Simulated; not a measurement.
# How Mg3Sb2 (P-3m1) expands on warming

How much does Mg3Sb2 expand with temperature?

Method: DFT LDA, scalar-relativistic, plane waves, PAW; PAW set soft_1.

The database entry behind the starting cell differs from later determinations by our own check (about 0.5 % long), so it need not match the best structure at ambient conditions.

### Step 1. Starting point

Symmetry: P-3m1, No. 164, trigonal system. Conventional cell: a = 4.582 Å, b = 4.582 Å, c = 7.244 Å, α = 90.00°, β = 90.00°, γ = 120.00°. Mg has 4 Sb at 2.82 to 2.86 Å nearest. Mg has 6 Sb at 3.15 Å nearest. Nearest to Sb lie 7 Mg at 2.82 to 3.15 Å. Farther neighbours are not listed.

### Step 2. A first coarse run

Before spending time, one coarse run tells the gap and the pressure of the starting cell.

File input.yaml:

```yaml
crystal:
  lattice:
    - [4.582, 0.0, 0.0]
    - [-2.291, 3.9681284001, 0.0]
    - [0.0, 0.0, 7.244]
  atoms:
    - { symbol: Mg, position: [0.3333333333, 0.6666666667, 0.63] }
    - { symbol: Mg, position: [0.6666666667, 0.3333333333, 0.37] }
    - { symbol: Mg, position: [0.0, 0.0, 0.0] }
    - { symbol: Sb, position: [0.3333333333, 0.6666666667, 0.235] }
    - { symbol: Sb, position: [0.6666666667, 0.3333333333, 0.765] }
kpoints:
  mp_grid: { grid: [6, 6, 4] }
hamiltonian:
  xc: lda
  pseudopotentials: { kind: paw, paw: { folder: soft_1 }, xc_functional: pbe }
scf:
  occupations: { method: gaussian, width: 0.1 }
  lower_state_search: "off"
output:
  forces: true
  stress: true
  eigenvalues: true
```

On the command line:

```sh
$ dft run input.yaml --threads 8 --pin off --max-ram 16384MiB --backend cpu --events-out ev --progress --plain --runs-dir out
```

Numbers of over 12 decimals in the logs are rounded to 6 here.

Output:

```text
Engine: dft, aarch64-unknown-linux-gnu
Pseudopotentials: kind: paw
Pseudopotential: Mg, paw, valence charge 10, recommended cutoff 420 eV (normal), soft_1/Mg.paw
Pseudopotential: Sb, paw, valence charge 15, recommended cutoff 420 eV (normal), soft_1/Sb.paw
Functional definition: SPW92
  exchange = slater_x
  correlation = pw_c
Crystal: 5 atoms, lattice volume = 131.710 Å³
Basis set: ecut = 420 eV, 2599 PW (Γ)
Bands: 36, of which v1, the nominal top of the filled ones, is band 30 counted from 1 (29 counted from 0)
Symmetry: 12 space group operations
Space group: P-3m1 (ITA 164), of the structure as read, at distance tolerance 5.1e-5 Å
k-points: 24 of 144
Non-local potential: Mg, projectors of the file, l = 0: 3, l = 1: 2, l = 2: 1
Non-local potential: Sb, projectors of the file, l = 0: 2, l = 1: 2, l = 2: 2, l = 3: 1
PAW form: soft (Blöchl's): semilocal exchange-correlation on the pseudo side does not see the compensation charge
PAW frozen core: Mg, regenerated for the run's functional, and the local potential with it (the file was generated under x = pbe(κ = 0.804, μ = 0.219515), c = pbe(β = 0.066725))
PAW frozen core: Sb, regenerated for the run's functional, and the local potential with it (the file was generated under x = pbe(κ = 0.804, μ = 0.219515), c = pbe(β = 0.066725))
PAW one-centre angular grid: Mg, 110 points (default); XC on 64 Gauss nodes
PAW one-centre angular grid: Sb, 590 points (default); XC on 64 Gauss nodes
Initial density: superposition of atomic densities (chi_scale 0.1, normalization cell, long waves kept (reshape's long-wave potential 0.05 eV rms))
Initial wavefunctions: pseudopotential atomic-orbital guess
Functional: x = slater, c = lda
SCF iter   1: F=—  HF=-18378.777468 eV  |F-HF|=—  |Δ(HF+E_count)|=         —  Δρ=2.73e-2  dr2=1.31e0  ethr=3.10e-3  ⟨swp⟩=7.9  Hψ=4117  notcnv=0
preconditioner: auto → Resta (q_TF=auto, 2.393 Å⁻¹)  ε∞=4.2  [insulator: Δε(μ)=0.321 eV  Ē_g=7.200 eV  σ=0.100 eV  W_gap=0.98  n_scr=34 (ndim 8)  ℏωp=12.9 eV  f_vac=0.003  D(μ)=0.02/eV (n_scr^D=0)  ε∞_Penn≈4.2]
SCF iter   2: F=—  HF=-18378.528021 eV  |F-HF|=—  |Δ(HF+E_count)|=   2.49e-1  Δρ=1.39e-2  dr2=2.51e-1  ethr=2.18e-3  ⟨swp⟩=4.0  Hψ=1635  notcnv=0  defer=34
SCF iter   3: F=—  HF=-18378.519396 eV  |F-HF|=—  |Δ(HF+E_count)|=   8.62e-3  Δρ=4.15e-3  dr2=2.63e-2  ethr=4.19e-4  ⟨swp⟩=2.3  Hψ=1120  notcnv=0  defer=34
SCF iter   4: F=—  HF=-18378.518847 eV  |F-HF|=—  |Δ(HF+E_count)|=   5.49e-4  Δρ=5.76e-4  dr2=6.26e-4  ethr=4.39e-5  ⟨swp⟩=2.0  Hψ=982  notcnv=0  defer=34
SCF iter   5: F=—  HF=-18378.519004 eV  |F-HF|=—  |Δ(HF+E_count)|=   1.56e-4  Δρ=1.39e-4  dr2=4.65e-5  ethr=1.04e-6  ⟨swp⟩=2.0  Hψ=1201  notcnv=0  defer=10
automatic band count: iteration 5 solves 35 bands in place of 36: the levels show a gap, and the empty bands left out lie too high to hold charge; the band table lists the bands solved (type scf.n_extra_bands for more)
SCF iter   6: F=—  HF=-18378.519010 eV  |F-HF|=—  |Δ(HF+E_count)|=   6.76e-6  Δρ=4.36e-5  dr2=3.93e-6  ethr=7.75e-8  ⟨swp⟩=2.0  Hψ=1491  notcnv=0  defer=10
SCF iter   7: F=—  HF=-18378.519011 eV  |F-HF|=—  |Δ(HF+E_count)|=   3.18e-7  Δρ=1.10e-5  dr2=1.96e-7  ethr=6.54e-9  ⟨swp⟩=2.0  Hψ=1550  notcnv=0  defer=10
SCF iter   8: F=-18378.519011 eV  HF=-18378.519011 eV  |F-HF|=5.17e-9  |Δ(HF+E_count)|=   4.41e-8  Δρ=2.34e-6  dr2=7.84e-9  ethr=1.67e-10  ⟨swp⟩=8.8  Hψ=3637  notcnv=0
SCF 1 converged in 8 iterations: F = -18378.519011 eV  dr2 = 7.84e-9
  greatest PAW one-centre occupation: 1.000 electrons in one spin orbital (limit 2), on the Mg atom at site 1 (counted from 0), in its partial waves of l = 0
SCF converged after 8 iterations
Free energy (F): -18378.519011 eV
Harris-Foulkes:  -18378.519011 eV  (|F-HF|=5.17e-9)
Internal energy: -18378.518813 eV  (E = F + TS)
E sigma→0 (E₀):  -18378.518912 eV
Entropy (-TS):   -0.000198 eV (-0.040 meV/atom)
Fermi energy:    7.125473 eV
--- Per-component energies (eV) ---
  E_band       = -1438.019715
  E_kinetic    = 542.088919
  E_local      = -8606.942219  (includes V_loc(G=0)·N_el)
  E_nonlocal   = 1378.779085
  E_hartree    = 3199.315294
  E_xc         = -275.146491
  E_vxc        = -284.133783  (∫ρ·V_xc dr)
  E_paw        = -9637.752065  (= ΣΔE_a)
  E_vpaw       = -866.435620  (= ΣTr[D̂ρ^β])
  E_aug_tail   = -0.000170  (compensation charges beyond the density's cutoff)
  E_ewald      = -4980.430225
  E_core_change = 1.569060  (= ΣΔE_core)
  E_smearing   = -0.000198  (= −TS)
  E_closure    = -0.000000  (closes the sum)
  Σ components = -18378.519011   (vs F -18378.519011, Δ=0.00e0)
--- Forces (eV/Å), atoms counted from 1 ---
  atom   1  Mg    -0.00000000    -0.00000000     0.14963214
  atom   2  Mg     0.00000000     0.00000000    -0.14963214
  atom   3  Mg    -0.00000000    -0.00000000     0.00000000
  atom   4  Sb    -0.00000000     0.00000000    -0.34447695
  atom   5  Sb     0.00000000    -0.00000000     0.34447695
  max |Σ_I F_I| component: 1.85e-17 eV/Å
--- Stress (GPa, compression-positive) ---
       -2.207700       0.000000      -0.000000
        0.000000      -2.207700      -0.000000
       -0.000000       0.000000      -1.475024
  P = ⅓ Tr σ = -1.9635 GPa (-19.635 kbar)
--- Band table (eV; the first three rows and the last of 24) ---
  k-point 0: bands = [... 26 lower, 5.9910, 6.6959, 6.6959, 7.0051, 8.0191, 8.2749, 10.1681, 10.1681, ... 1 higher]
  k-point 1: bands = [... 26 lower, 6.0809, 6.0809, 6.5964, 6.5964, 8.4297, 8.8658, 9.9621, 9.9621, ... 1 higher]
  k-point 2: bands = [... 26 lower, 6.2486, 6.2486, 6.4172, 6.4172, 8.8270, 8.8658, 9.8578, 9.8578, ... 1 higher]
  k-point 23: bands = [... 26 lower, 3.2112, 3.7330, 6.0738, 6.0738, 8.9335, 8.9335, 9.4337, 9.6667, ... 1 higher]
```

Elapsed: 0.96 s, on 8 threads of Arm Neoverse V2, shared host; peak memory 0.45 GiB.

Numbers from this step:

| Quantity | Value |
| --- | --- |
| pressure | -1.963 GPa |
| volume per atom | 26.34 Å³/atom |
| gap on the k-mesh | 0.2634 eV |

Force by atom:

| atom | x (eV/Å) | y (eV/Å) | z (eV/Å) | size |
| --- | --- | --- | --- | --- |
| Mg1 | 0.000 | 0.000 | 0.150 | 0.150 |
| Mg2 | 0.000 | 0.000 | -0.150 | 0.150 |
| Mg3 | 0.000 | 0.000 | 0.000 | 0.000 |
| Sb4 | 0.000 | 0.000 | -0.344 | 0.344 |
| Sb5 | 0.000 | 0.000 | 0.344 | 0.344 |

The start is under -2.0 GPa at this level and looks like an insulator or semiconductor on this mesh.

### Step 3. Relaxation

The vibrations must be taken about the equilibrium of this functional, not about the starting cell, so the structure is relaxed.

input.yaml, the sections that differ from step 2:

```yaml
kpoints:
  mp_grid: { grid: [9, 9, 6] }
scf:
  occupations: { method: gaussian, width: 0.01 }
  lower_state_search: "off"
output:
  forces: true
  stress: true
  eigenvalues: true
  write_density: true
  write_potential: true
  elf: true
  volumetric_format: npy
relax:
  adjacent_minimum: "off"
  f_tol: 0.005
  max_steps: 80
  cell: { stress_tol: 0.05 }
# crystal, hamiltonian: as in step 2
```

Output:

```text
[...]
Crystal: 5 atoms, lattice volume = 131.710 Å³
Basis set: ecut = 420 eV, 2599 PW (Γ)
Bands: 36, of which v1, the nominal top of the filled ones, is band 30 counted from 1 (29 counted from 0)
Symmetry: 12 space group operations
[...]
k-points: 62 of 486
[...]
SCF iter   1: F=—  HF=-18378.790158 eV  |F-HF|=—  |Δ(HF+E_count)|=         —  Δρ=2.72e-2  dr2=1.30e0  ethr=3.10e-3  ⟨swp⟩=8.2  Hψ=10746  notcnv=0
[...]
SCF iter   8: F=-18378.532102 eV  HF=-18378.532102 eV  |F-HF|=2.46e-9  |Δ(HF+E_count)|=   4.12e-8  Δρ=1.88e-6  dr2=5.21e-9  ethr=1.67e-10  ⟨swp⟩=15.2  Hψ=16804  notcnv=0
SCF 1 converged in 8 iterations: F = -18378.532102 eV  dr2 = 5.21e-9
[...]
relax step   1: F+E_penalty+E_count = -18378.53210217 eV  Δ(F+E_penalty+E_count) = +0.000e0 eV  max|allowed force component| = 3.464e-1 eV/Å  Δτ_max = 0.0000 Å  P = -1.961 GPa  Ω = 131.710 Å³  (8 SCF iters, dr2 threshold 1.00e-7 eV, accepted)
Crystal: 5 atoms, lattice volume = 123.519 Å³
Basis set: ecut = 420 eV, 2429 PW (Γ)
[...]
iter 1 solved again at ethr=3.18e-5 eV; its pass at ethr=3.10e-3 eV (dr2=1.91e-2 eV) is discarded
[...]
SCF iter   6: F=-18378.594645 eV  HF=-18378.594645 eV  |F-HF|=5.56e-8  |Δ(HF+E_count)|=   1.57e-7  Δρ=6.79e-6  dr2=5.68e-8  ethr=8.33e-10  ⟨swp⟩=11.1  Hψ=18120  notcnv=0
SCF 2 converged in 6 iterations: F = -18378.594645 eV  dr2 = 5.68e-8
[...]
relax step   2: F+E_penalty+E_count = -18378.59464490 eV  Δ(F+E_penalty+E_count) = -6.254e-2 eV  max|allowed force component| = 2.657e-1 eV/Å  Δτ_max = 0.1202 Å  P = +0.262 GPa  Ω = 123.519 Å³  energy of the carried Pulay correction = +5.966e-4 eV  (6 SCF iters, dr2 threshold 5.00e-7 eV, accepted)
Crystal: 5 atoms, lattice volume = 124.937 Å³
[...]
SCF iter   6: F=-18378.607171 eV  HF=-18378.607171 eV  |F-HF|=2.17e-8  |Δ(HF+E_count)|=   3.75e-7  Δρ=5.16e-6  dr2=5.29e-8  ethr=8.33e-10  ⟨swp⟩=11.2  Hψ=17072  notcnv=0
SCF 3 converged in 6 iterations: F = -18378.607171 eV  dr2 = 5.29e-8
relax step   3: F+E_penalty+E_count = -18378.60717120 eV  Δ(F+E_penalty+E_count) = -1.253e-2 eV  max|allowed force component| = 1.554e-2 eV/Å  Δτ_max = 0.0460 Å  P = -0.078 GPa  Ω = 124.937 Å³  energy of the carried Pulay correction = +4.906e-4 eV  (6 SCF iters, dr2 threshold 5.00e-7 eV, accepted)
[...]
relax step   4: F+E_penalty+E_count = -18378.60732601 eV  Δ(F+E_penalty+E_count) = -1.548e-4 eV  max|allowed force component| = 3.685e-3 eV/Å  Δτ_max = 0.0034 Å  P = -0.016 GPa  Ω = 124.756 Å³  energy of the carried Pulay correction = +5.041e-4 eV  (4 SCF iters, dr2 threshold 3.25e-8 eV, accepted)
[...]
SCF iter   5: F=-18378.606842 eV  HF=-18378.606842 eV  |F-HF|=3.64e-12  |Δ(HF+E_count)|=  3.27e-11  Δρ=1.32e-7  dr2=3.41e-11  ethr=1.00e-12  ⟨swp⟩=6.0  Hψ=11036  notcnv=0
SCF 5 converged in 5 iterations: F = -18378.606842 eV  dr2 = 3.41e-11
relax step   5: F+E_penalty+E_count = -18378.60684222 eV  Δ(F+E_penalty+E_count) = +4.838e-4 eV  max|allowed force component| = 3.694e-3 eV/Å  Δτ_max = 0.0000 Å  P = -0.017 GPa  Ω = 124.756 Å³  stress off target by 1.81e-2 GPa  SCF on the basis re-selected at this cell (its energy is not comparable with the rows above)  (5 SCF iters)
basis re-selected at this cell: Δ(F+E_penalty+E_count) = +4.838e-4 eV, ΔP = -0.001 GPa vs the last step (what re-selecting the basis moved, of the pressure what is left beyond the Pulay correction that the steps carried, after the strain that the cell walked since its last selection, with what the two solves' SCF thresholds leave and, on support functions, any second-order correction that the steps lacked; it is no measure of the basis error at this ecutwfc). The dense FFT grid was sized anew with the basis: this SCF ran on 32×32×48 points, the steps before it on 32×32×50, so part of this shift can come from that change (see relax.cell in the input reference). [rest of the remark cut]
SCF converged after 5 iterations
Free energy (F): -18378.606842 eV
[...]
Internal energy: -18378.606842 eV  (E = F + TS)
E sigma→0 (E₀):  -18378.606842 eV
Fermi energy:    7.786605 eV
[...]
--- Forces (eV/Å), atoms counted from 1 ---
  atom   1  Mg     0.00000000     0.00000000     0.00369444
  atom   2  Mg    -0.00000000    -0.00000000    -0.00369444
  atom   3  Mg     0.00000000     0.00000000     0.00000000
  atom   4  Sb    -0.00000000    -0.00000000     0.00192986
  atom   5  Sb     0.00000000     0.00000000    -0.00192986
  max |Σ_I F_I| component: 1.85e-17 eV/Å
--- Stress (GPa, compression-positive) ---
       -0.018101       0.000000       0.000000
        0.000000      -0.018101      -0.000000
        0.000000      -0.000000      -0.013472
  P = ⅓ Tr σ = -0.0166 GPa (-0.166 kbar)
--- Band table (eV; the first three rows and the last of 62) ---
  k-point 0: bands = [... 26 lower, 6.5722, 7.3071, 7.3071, 7.7292, 8.9256, 8.9670, 10.8111, 10.8111, ... 2 higher]
  k-point 1: bands = [... 26 lower, 6.6177, 6.9335, 7.2565, 7.2565, 9.0408, 9.4806, 10.6707, 10.6707, ... 2 higher]
  k-point 2: bands = [... 26 lower, 6.7455, 6.7455, 7.1171, 7.1171, 9.2607, 9.8043, 10.5044, 10.5044, ... 2 higher]
  k-point 61: bands = [... 26 lower, 3.5365, 4.2451, 6.6946, 6.6946, 9.5035, 9.5035, 10.2250, 10.3556, ... 2 higher]
--- Relaxed structure (4 steps of the walk, 4 accepted, 1 SCFs on fresh bases) ---
  F+E_penalty+E_count = -18378.60684222 eV   max|allowed force component| = 3.694e-3 eV/Å   (the final SCF, on the basis selected at the relaxed cell)
  cell:  # Å, volume = 124.7563 Å³
    - [4.499230, 0, -2.0964296432708992e-17]
    - [-2.249615, 3.896448, 1.0482148216354491e-17]
    - [-3.3143902959256886e-17, 0, 7.116318]
  atoms:
    - { symbol: Mg, position: [0.333333, 0.666667, 0.632146] }
    - { symbol: Mg, position: [0.666667, 0.333333, 0.367854] }
    - { symbol: Mg, position: [0, 0, 0] }
    - { symbol: Sb, position: [0.333333, 0.666667, 0.224540] }
    - { symbol: Sb, position: [0.666667, 0.333333, 0.775460] }
```

It took 11 s on 8 threads; peak memory 0.6 GiB; 86 s of CPU time.

Relaxation path:

| step | energy less that of the first step (eV) | largest force component (eV/Å) | pressure (GPa) | volume (Å³) |
| --- | --- | --- | --- | --- |
| 1 | 0.0000 | 0.3464 | -1.96 | 131.71 |
| 2 | -0.0625 | 0.2657 | 0.26 | 123.52 |
| 3 | -0.0751 | 0.0155 | -0.08 | 124.94 |
| 4 | -0.0752 | 0.0037 | -0.02 | 124.76 |
| 5* | -0.0747 | 0.0037 | -0.02 | 124.76 |

Relaxation steps marked * repeat the geometry before them on a plane-wave basis chosen anew for their cell, so energy and pressure can jump there.

The run keeps the 12 symmetry operations that it works with, so distortions that break them were not tested.

| conventional cell, symmetrised | before | after | change |
| --- | --- | --- | --- |
| a (Å) | 4.582 | 4.499 | -1.8 % |
| b (Å) | 4.582 | 4.499 | -1.8 % |
| c (Å) | 7.244 | 7.116 | -1.8 % |
| volume (Å³/atom) | 26.34 | 24.95 | -5.3 % |

The atoms that moved most (Å, as changes of fractional coordinates times the final cell):

| atom | dx | dy | dz | length |
| --- | --- | --- | --- | --- |
| Sb5 | 0.000 | 0.000 | 0.074 | 0.074 |
| Sb4 | 0.000 | 0.000 | -0.074 | 0.074 |
| Mg1 | 0.000 | 0.000 | 0.015 | 0.015 |
| Mg2 | 0.000 | 0.000 | -0.015 | 0.015 |

Final coordinates:

```xyz
5
Lattice="4.4992 0.0000 0.0000 -2.2496 3.8964 0.0000 0.0000 0.0000 7.1163" Properties=species:S:1:pos:R:3 pbc="T T T"
Mg    0.0000    2.5976    4.4986
Mg    2.2496    1.2988    2.6178
Mg    0.0000    0.0000    0.0000
Sb    0.0000    2.5976    1.5979
Sb    2.2496    1.2988    5.5184
```

This step gave:

```yaml
pressure: -0.01656 GPa
gap_on_the_k_mesh: 0.1164 eV
volume_per_atom: 24.95 Å³/atom
```

Electrostatic potential energy in the ac plane at fractional y = 0.333, with atoms of Mg and Sb within 0.2 Å of it. With pseudopotentials it is smooth inside the atoms' cores, unlike the true potential.

Values in eV, 22 rows by 14 columns, each cell a mean:
```
  9   8   7   8   8   9   9   9   7   6   7   8   9   9
  9   8   8   8   9   9   7   4  -3  -7  -5   2   7   9
  9   9   9   9   9   8   3  -9 -23 -27 -25 -14   1   7
  9  10  10  10   9   7  -4 -23 -31 -32 -32 -27  -9   5
  9  10  10  10   9   6  -8 -27 -32 -33 -32 -30 -14   4
  8   9   9   9   9   6  -6 -25 -32 -32 -32 -28 -11   4
  8   8   8   8   8   7   1 -14 -27 -30 -28 -18  -2   6
  8   8   7   7   8   8   6   0  -9 -14 -12  -2   5   8
  9   8   7   8   8   9   9   7   5   4   5   7   8   9
  9   8   8   8   9   9   9   8   7   6   6   8   9   9
  9   9   9   9   9   9   8   6   4   2   3   5   8   9
  9  10  10  10  10   8   6   0 -13 -23 -17  -2   4   8
  9  10  10  10  10   8   3 -11 -37 -41 -39 -19   1   7
  9  10  10  10   9   7   1 -20 -42 -42 -42 -31  -2   6
  9   9   9   9   9   7   3 -14 -39 -42 -41 -23   0   6
  8   8   7   7   8   8   5  -2 -18 -27 -23  -5   4   7
  8   7   6   6   7   8   7   5   2  -1   1   4   7   8
  8   7   6   6   8   9   9   8   7   6   7   8   9   9
  9   7   7   7   8   9  10  10  10   9   9  10  10  10
  9   8   7   8   9  10  10  11  11  11  11  11  10  10
  9   8   7   7   8  10  10  11  11  11  11  11  10  10
  8   7   7   7   8   9  10  10  10  10  10  10  10  10
```
Columns run along a (4.5 Å; values clipped at the 3rd and 97th percentile), rows up along c (7.1 Å). Atoms in or near the plane, at fractional coordinates: Mg at (0.67, 0.37), Sb at (0.67, 0.78).

Valence density in the ac plane at fractional y = 0.333, with atoms of Mg and Sb within 0.2 Å of it. It is the smooth field of the valence electrons, not physical close to the nuclei.

Values in e/Å³, 22 rows by 14 columns, each cell a mean:
```
 0  0  0  0  0  0  0  0  0  0  0  0  0  0
 0  0  0  0  0  0  0  0  0  1  1  0  0  0
 0  0  0  0  0  0  0  1  2  2  2  1  0  0
 0  0  0  0  0  0  1  2  6  9  7  2  1  0
 0  0  0  0  0  0  1  2  9 14 11  4  1  0
 0  0  0  0  0  0  1  2  7 10  8  3  1  0
 0  0  0  0  0  0  0  1  2  4  3  1  0  0
 0  0  0  0  0  0  0  0  1  1  1  0  0  0
 0  0  0  0  0  0  0  0  0  0  0  0  0  0
 0  0  0  0  0  0  0  0  0  0  0  0  0  0
 0  0  0  0  0  0  0  0  0  0  0  0  0  0
 0  0  0  0  0  0  0  0  0  1  1  0  0  0
 0  0  0  0  0  0  0  0  5 11  7  1  0  0
 0  0  0  0  0  0  0  1 11 24 16  2  0  0
 0  0  0  0  0  0  0  1  6 14  9  1  0  0
 0  0  0  0  0  0  0  0  1  2  1  0  0  0
 0  0  0  0  0  0  0  0  0  0  0  0  0  0
 0  0  0  0  0  0  0  0  0  0  0  0  0  0
 0  0  0  0  0  0  0  0  0  0  0  0  0  0
 0  0  0  0  0  0  0  0  0  0  0  0  0  0
 0  0  0  0  0  0  0  0  0  0  0  0  0  0
 0  0  0  0  0  0  0  0  0  0  0  0  0  0
```
Columns run along a (4.5 Å), rows up along c (7.1 Å). Atoms in or near the plane, at fractional coordinates: Mg at (0.67, 0.37), Sb at (0.67, 0.78).

ELF in the ac plane at fractional y = 0.333, with atoms of Mg and Sb within 0.2 Å of it. It is the smooth field of the valence electrons, not physical close to the nuclei.

Values, 22 rows by 14 columns, each cell a mean:
```
0.23 0.16 0.14 0.16 0.21 0.32 0.46 0.54 0.56 0.56 0.56 0.56 0.49 0.36
0.37 0.21 0.15 0.19 0.33 0.52 0.61 0.57 0.50 0.47 0.48 0.55 0.61 0.57
0.52 0.30 0.19 0.26 0.46 0.63 0.59 0.46 0.33 0.27 0.30 0.43 0.56 0.65
0.59 0.36 0.22 0.31 0.53 0.64 0.50 0.32 0.12 0.06 0.09 0.26 0.46 0.62
0.61 0.39 0.23 0.33 0.56 0.63 0.46 0.25 0.06 0.05 0.05 0.19 0.41 0.59
0.61 0.39 0.23 0.33 0.55 0.64 0.48 0.28 0.09 0.05 0.07 0.22 0.43 0.60
0.57 0.33 0.18 0.27 0.51 0.65 0.55 0.39 0.24 0.18 0.21 0.35 0.50 0.64
0.50 0.26 0.13 0.21 0.43 0.62 0.63 0.52 0.42 0.38 0.40 0.49 0.60 0.64
0.38 0.19 0.11 0.16 0.32 0.52 0.63 0.65 0.62 0.60 0.61 0.65 0.64 0.57
0.28 0.17 0.12 0.15 0.25 0.39 0.53 0.60 0.62 0.61 0.62 0.61 0.55 0.44
0.24 0.20 0.18 0.19 0.23 0.30 0.35 0.32 0.23 0.20 0.22 0.30 0.35 0.32
0.29 0.29 0.30 0.30 0.29 0.27 0.16 0.07 0.14 0.21 0.17 0.07 0.12 0.24
0.39 0.42 0.42 0.42 0.40 0.31 0.10 0.13 0.31 0.29 0.31 0.19 0.08 0.24
0.52 0.53 0.52 0.52 0.52 0.40 0.11 0.20 0.29 0.13 0.23 0.27 0.09 0.30
0.61 0.59 0.57 0.58 0.60 0.52 0.18 0.15 0.32 0.26 0.31 0.21 0.12 0.43
0.64 0.61 0.58 0.59 0.62 0.60 0.32 0.10 0.18 0.26 0.22 0.09 0.22 0.55
0.65 0.62 0.60 0.61 0.63 0.62 0.46 0.19 0.06 0.05 0.05 0.13 0.38 0.59
0.65 0.66 0.65 0.65 0.65 0.59 0.44 0.26 0.11 0.07 0.09 0.20 0.39 0.56
0.63 0.69 0.71 0.69 0.64 0.53 0.35 0.19 0.10 0.07 0.08 0.15 0.30 0.47
0.53 0.64 0.68 0.65 0.56 0.39 0.21 0.11 0.06 0.05 0.06 0.09 0.18 0.33
0.34 0.44 0.48 0.46 0.38 0.25 0.15 0.11 0.11 0.12 0.11 0.11 0.14 0.20
0.21 0.23 0.25 0.25 0.22 0.20 0.21 0.26 0.32 0.35 0.33 0.28 0.22 0.19
```
Columns run along a (4.5 Å), rows up along c (7.1 Å). Atoms in or near the plane, at fractional coordinates: Mg at (0.67, 0.37), Sb at (0.67, 0.78).

The relaxation ends with a largest force component of 0.0037 eV/Å and a pressure of -0.02 GPa.

(Part 1 of 2 ends here.)

[Logs are printed without paths, hosts, clocks, repeated set-up lines and the standing remarks that a program may print on its own settings, such as how far it seeks lower states.]

[Hosts, paths, dates, database ids (printed as entryN), source tags and the programs' standing remarks are cut or masked in the printed files.]

[A step with changed settings may run another functional than the one named; its input shows which.]
